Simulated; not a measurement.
## HfO2 (Fm-3m): refractive index against wavelength

The refractive index of HfO2 (Fm-3m) below the direct gap (3.72 eV on the mesh) is read from one computed spectrum, n = √(Re ε).

Symmetry: Fm-3m, No. 225, cubic system. The conventional cell has a = 5.115 Å, b = 5.115 Å, c = 5.115 Å, α = 90.00°, β = 90.00°, γ = 90.00°. Around Hf on site a lie 8 O at 2.21 Å. O on site c has 4 Hf at 2.21 Å as nearest neighbours.

Method: PBE, independent particles, k-mesh 12×12×12 with interpolation inside its cells, Gaussian parameter 0.15 eV.

Launch of the response step: `dft run input.yaml --threads 4 --pin off --max-ram 8192MiB --backend cpu --events-out ev --progress --plain --runs-dir out`. The run took 7 s, on 4 threads of Arm Neoverse V2, with other jobs on the host.

| wavelength (nm) | photon energy E (eV) | n |
| --- | --- | --- |
| 1550 | 0.800 | 2.3535 |
| 1310 | 0.946 | 2.3575 |
| 1064 | 1.165 | 2.3647 |
| 850 | 1.459 | 2.3770 |
| 700 | 1.771 | 2.3938 |
| 633 | 1.959 | ? |
| 532 | 2.331 | 2.4351 |

In the single-oscillator model n² − 1 = E₀E_d/(E₀² − E²), so 1/(n² − 1) = E₀/E_d − E²/(E₀E_d) is linear in E².

Working, on the rows shown:

| x = E² (eV²) | y = 1/(n² − 1) |
| --- | --- |
| 0.639837 | 0.220315 |
| 0.895757 | 0.219404 |
| 1.35784 | 0.217779 |
| 2.12762 | 0.215048 |
| 3.13716 | 0.211404 |
| 5.43137 | 0.202852 |

Means: x̄ = 2.2649, ȳ = 0.21447. Σ(x − x̄)(y − ȳ) = -0.0588, Σ(x − x̄)² = 16.14. Slope = -0.0588 / 16.14 = -0.003642; intercept = ȳ − slope · x̄ = 0.22272. Turned back into n, the line misses the rows shown by at most 0.00053.

Task: Fill in the last column of the withheld row.

Result: At x = 3.8364 the line gives y = 0.20874, that is 2.4064. The run gave 2.4059, so the interpolation is off by 0.00046, 0.6 % of the range in the table.

Refitted with all rows, the slope is -0.003635 and the intercept 0.22271. These give E₀ = √(intercept/−slope) = 7.83 eV and E_d = E₀/intercept = 35.1 eV; E₀ is 2.1 times the direct gap. The electronic limit at long wavelengths, without lattice vibrations, is n = √(1 + 1/intercept) = 2.343. Excitons are left out and so are local fields; PBE gaps are as a rule too small. Spin-orbit coupling is left out.
